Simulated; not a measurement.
**Preparing AlCl3 (C2/m) as a host crystal**

Aim: the runs on the perfect crystal AlCl3 (C2/m) that a defect calculation needs first.

Program: an electronic-structure code. Level of theory: plane-wave PAW DFT, PBEsol; single point of the host's primitive cell on a dense mesh, in the first sound run; inputs show where later runs differ. Results are calculated unless marked as measured.

This is a report of a sequence of runs, with most program output left out.

## (1) Starting point

Symmetry: C2/m, No. 12, monoclinic system. The conventional cell has a = 5.934 Å, b = 10.276 Å, c = 6.578 Å, α = 90.00°, β = 106.81°, γ = 90.00°. Nearest to Al lie 6 Cl at 2.32 Å. Cl has 2 Al at 2.32 Å nearest. Nearest to Cl lie 2 Al at 2.32 Å. Farther neighbours and most contacts between anions are not listed.

## (2) Primitive cell on a dense mesh

A dense mesh gives the host's converged energy, against which the supercell's sampling is tested.

Input file dense/input.yaml:

```yaml
crystal:
  lattice:
    - [2.9668303453, -5.138118426, 0.0017750946]
    - [2.9668303453, 5.138118426, 0.0017750946]
    - [-1.9059097029, 0.0, 6.2958800045]
  atoms:
    - { symbol: Al, position: [0.8333672642, 0.1666327358, 0.0] }
    - { symbol: Al, position: [0.1666327358, 0.8333672642, 0.0] }
    - { symbol: Cl, position: [0.7917932943, 0.7917932943, 0.7889144633] }
    - { symbol: Cl, position: [0.2082067057, 0.2082067057, 0.2110855367] }
    - { symbol: Cl, position: [0.5676065227, 0.9269155409, 0.2109090218] }
    - { symbol: Cl, position: [0.0730844591, 0.4323934773, 0.7890909782] }
    - { symbol: Cl, position: [0.4323934773, 0.0730844591, 0.7890909782] }
    - { symbol: Cl, position: [0.9269155409, 0.5676065227, 0.2109090218] }
basis:
  ecutwfc: 420
  xc_grid: 2
hamiltonian:
  xc: pbesol
kpoints:
  mp_grid: { grid: [6, 6, 5] }
scf:
  occupations: { method: fermi_dirac, width: 0.01 }
  max_iter: 80
```

The run is started by

```
$ dft run input.yaml --threads 4 --pin off --max-ram 7536MiB --backend cpu --events-out ev --progress --plain --runs-dir out
```

Wall time 8.6 s (4 threads of AMD EPYC 9R14 (Zen 4), shared host); peak memory 0.74 GiB; 9.5 s of CPU time.

## (3) Self-consistent run

This step: plane-wave PAW DFT, PBEsol; single point of the defect-free supercell, a test of its k-points.

System of this step: AlCl3 (C2/m). It takes space group C2/m (No. 12, monoclinic). Conventional cell: a = 5.934 Å, b = 10.276 Å, c = 6.578 Å, α = 90.00°, β = 106.81°, γ = 90.00°. Nearest to Al lie 6 Cl at 2.32 Å. Nearest to Cl lie 2 Al at 2.32 Å. Nearest to Cl lie 2 Al at 2.32 Å. Farther neighbours and most contacts between anions are not listed.

Input file pristine.sampling/input.yaml:

```yaml
crystal:
  lattice:
    - [-1.9059097029, 10.2762368521, 6.2958800045]
    - [4.0277509876, 0.0, 6.2994301937]
    - [5.9336606905, 10.2762368521, 0.0035501892]
  atoms:
    - { symbol: Al, position: [0.0833163679, 0.9166836321, 0.0833163679] }
    - { symbol: Al, position: [0.0833163679, 0.9166836321, 0.5833163679] }
    - { symbol: Al, position: [0.5833163679, 0.4166836321, 0.0833163679] }
    - { symbol: Al, position: [0.5833163679, 0.4166836321, 0.5833163679] }
    - { symbol: Al, position: [0.4166836321, 0.5833163679, 0.4166836321] }
    - { symbol: Al, position: [0.4166836321, 0.5833163679, 0.9166836321] }
    - { symbol: Al, position: [0.9166836321, 0.0833163679, 0.4166836321] }
    - { symbol: Al, position: [0.9166836321, 0.0833163679, 0.9166836321] }
[... 20 atom lines left out ...]
    - { symbol: Cl, position: [0.1419967405, 0.0689122814, 0.1783487504] }
    - { symbol: Cl, position: [0.1419967405, 0.0689122814, 0.6783487504] }
    - { symbol: Cl, position: [0.6419967405, 0.5689122814, 0.1783487504] }
    - { symbol: Cl, position: [0.6419967405, 0.5689122814, 0.6783487504] }
basis:
  ecutwfc: 420
  xc_grid: 2
hamiltonian:
  xc: pbesol
kpoints:
  mp_grid: { grid: [1, 1, 1] }
scf:
  occupations: { method: fermi_dirac, width: 0.01 }
  max_iter: 80
```

Run time: 1.6 s. Hardware: 4 threads; peak memory 0.83 GiB; 5 s of CPU time.

This step gave:

```
energy over dense mesh : 0.03466 eV/atom
```

## (4) Defect free supercell relaxed from its symmetric sites

This cell, the one that will hold the defects, is built from the relaxed host. Its coarser k-points can move the atoms a little, so it is relaxed from the symmetric sites, as the reference for the test of stability.

This step: plane-wave PAW DFT, PBEsol; relaxation of the defect-free supercell from its symmetric sites.

pristine.symmetric/input.yaml, as its differences from pristine.sampling/input.yaml of step 3:

```diff
@@ -48 +48,12 @@
   max_iter: 80
+output:
+  forces: true
+relax:
+  f_tol: 0.01
+  max_steps: 60
+  escape_saddle: false
+checkpoint:
+  write: "../pristine.symmetric.run"
+  compress: false
+  write_wavefunctions: false
+  write_every: 100000
```

The job ended after 4.4 s (4 threads; peak memory 0.85 GiB).

The steps of the relaxation:

```csv
step,energy less that of the first step (eV),largest force component (eV/Å)
1,0.0000,0.0793
2,-0.0087,0.0184
3,-0.0096,0.0090
```

Forces are held to the 16 operations that the run works with; a distortion that breaks them can't arise in this run.

The atoms that moved most (Å):

```csv
atom,dx,dy,dz,length
Cl16,-0.013,0.000,0.003,0.013
Cl14,-0.013,0.000,0.003,0.013
Cl11,0.013,0.000,-0.003,0.013
Cl13,-0.013,0.000,0.003,0.013
Cl12,0.013,0.000,-0.003,0.013
Cl15,-0.013,0.000,0.003,0.013
Cl9,0.013,0.000,-0.003,0.013
Cl10,0.013,0.000,-0.003,0.013
```

Final coordinates:

```xyz
32
Lattice="-1.9059 10.2762 6.2959 4.0278 0.0000 6.2994 5.9337 10.2762 0.0036" Properties=species:S:1:pos:R:3 pbc="T T T"
Al    4.0278    1.7106    6.2994
Al    6.9946    6.8488    6.3012
Al    1.0609    6.8488    6.2977
Al    4.0278   11.9869    6.2994
Al    4.0278    8.5656    6.2994
Al    6.9946   13.7037    6.3012
Al    1.0609   13.7037    6.2977
Al    4.0278   18.8418    6.2994
Cl    0.2408    5.1381    4.9653
Cl    3.2076   10.2762    4.9671
Cl    1.3017   10.2762   11.2629
Cl    4.2686   15.4144   11.2647
Cl    3.7869    5.1381    1.3341
Cl    6.7538   10.2762    1.3359
Cl    4.8479   10.2762    7.6318
Cl    7.8147   15.4144    7.6336
Cl    5.0955    6.9829    7.6179
Cl    8.0623   12.1210    7.6196
Cl    2.1286   12.1210    7.6161
Cl    5.0955   17.2591    7.6179
Cl    2.9601    6.9829    4.9810
Cl    5.9269   12.1210    4.9828
Cl    4.0210   12.1210   11.2786
Cl    6.9878   17.2591   11.2804
Cl    2.9601    3.2934    4.9810
Cl    5.9269    8.4315    4.9828
Cl   -0.0068    8.4315    4.9792
Cl    2.9601   13.5696    4.9810
Cl    1.0677    3.2934    1.3184
Cl    4.0345    8.4315    1.3202
Cl    2.1286    8.4315    7.6161
Cl    5.0955   13.5696    7.6179
```

The relaxation ends 0.3 meV an atom lower, with a largest force component of 0.0090 eV/Å.

## (5) Defect free supercell relaxed from displaced atoms

This step: plane-wave PAW DFT, PBEsol; relaxation of the defect-free supercell from random displacements, a test of the host's stability.

pristine.rattled/input.yaml, as its differences from pristine.symmetric/input.yaml of step 4:

```diff
@@ -52,6 +52,6 @@
   f_tol: 0.01
-  max_steps: 60
-  escape_saddle: false
+  max_steps: 120
+  random_displacement: { amplitude: 0.08, seed: 57 }
 checkpoint:
-  write: "../pristine.symmetric.run"
+  write: "../pristine.rattled.run"
   compress: false
```

Run time: 7 s. Hardware: 4 threads; peak memory 0.84 GiB; 23 s of CPU time.

Step by step:

```csv
step,energy less that of the first step (eV),largest force component (eV/Å)
1,0.0000,1.0369
2,-0.3403,0.7413
3,-0.6376,0.0288
4,-0.6376,0.0297
5,-0.6390,0.0030
```

The atoms that moved most (Å, from the sites as typed, ahead of the random displacement, the mean shift of all atoms taken out):

```csv
atom,dx,dy,dz,length
Cl9,0.016,-0.001,-0.006,0.017
Cl15,-0.014,0.001,0.004,0.015
Cl20,0.003,-0.005,-0.013,0.015
Cl11,0.014,0.000,-0.004,0.014
Cl13,-0.013,0.001,0.004,0.014
Cl10,0.013,0.001,-0.003,0.013
Cl32,0.005,0.004,-0.012,0.013
Cl26,-0.005,0.004,0.011,0.013
```

Final coordinates:

```xyz
32
Lattice="-1.9059 10.2762 6.2959 4.0278 0.0000 6.2994 5.9337 10.2762 0.0036" Properties=species:S:1:pos:R:3 pbc="T T T"
Al    4.0344    1.7112    6.3105
Al    6.9990    6.8513    6.3122
Al    1.0669    6.8496    6.3067
Al    4.0334   11.9895    6.3094
Al    4.0324    8.5688    6.3109
Al    7.0016   13.7053    6.3106
Al    1.0663   13.7064    6.3096
Al    4.0333   18.8431    6.3077
Cl    0.2497    5.1389    4.9724
Cl    3.2130   10.2788    4.9772
Cl    1.3083   10.2784   11.2717
Cl    4.2714   15.4164   11.2771
Cl    3.7925    5.1414    1.3453
Cl    6.7606   10.2759    1.3457
Cl    4.8522   10.2792    7.6436
Cl    7.8210   15.4161    7.6437
Cl    5.1019    6.9855    7.6303
Cl    8.0694   12.1202    7.6295
Cl    2.1366   12.1233    7.6279
Cl    5.1016   17.2571    7.6250
Cl    2.9655    6.9838    4.9917
Cl    5.9313   12.1212    4.9926
Cl    4.0263   12.1213   11.2902
Cl    6.9899   17.2600   11.2890
Cl    2.9663    3.2960    4.9919
Cl    5.9303    8.4356    4.9939
Cl   -0.0028    8.4327    4.9869
Cl    2.9634   13.5739    4.9915
Cl    1.0750    3.2950    1.3311
Cl    4.0419    8.4356    1.3296
Cl    2.1336    8.4349    7.6260
Cl    5.1033   13.5738    7.6269
```

The relaxation ends 20 meV an atom lower than the displaced start, with a largest force component of 0.0030 eV/Å.

## (6) What came out

```
supercell relaxed in its symmetry less the displaced and relaxed one : 0.000 eV
energy an atom at the zone centre alone less that on the dense mesh  : 0.035 eV
```

In words: Step 4: From the first step to the last the energy fell by 0.010 eV, and the largest move was 0.013 Å (Cl16 and 7 other atoms alike). Step 5: The energy fell by 0.639 eV from the randomly displaced start; against the sites as typed, Cl9 ends farthest off, by 0.02 Å, once the mean shift is taken out. The displaced cell ends within 0.01 eV of the symmetric one relaxed in its symmetry, so no lower structure shows in this supercell. All at zero temperature.

[Logs are printed without paths, hosts, clocks, repeated set-up lines and the standing remarks that a program may print on its own settings, such as how far it seeks lower states.]

[Hosts, paths, dates, database ids (printed as entryN), source tags and the programs' standing remarks are cut or masked in the printed files.]

[Runs of the host that timed out are not shown.]

[For some hosts the program warned that the k-mesh of the response run may be too coarse for force constants and the static dielectric constant; such warnings are not always shown.]
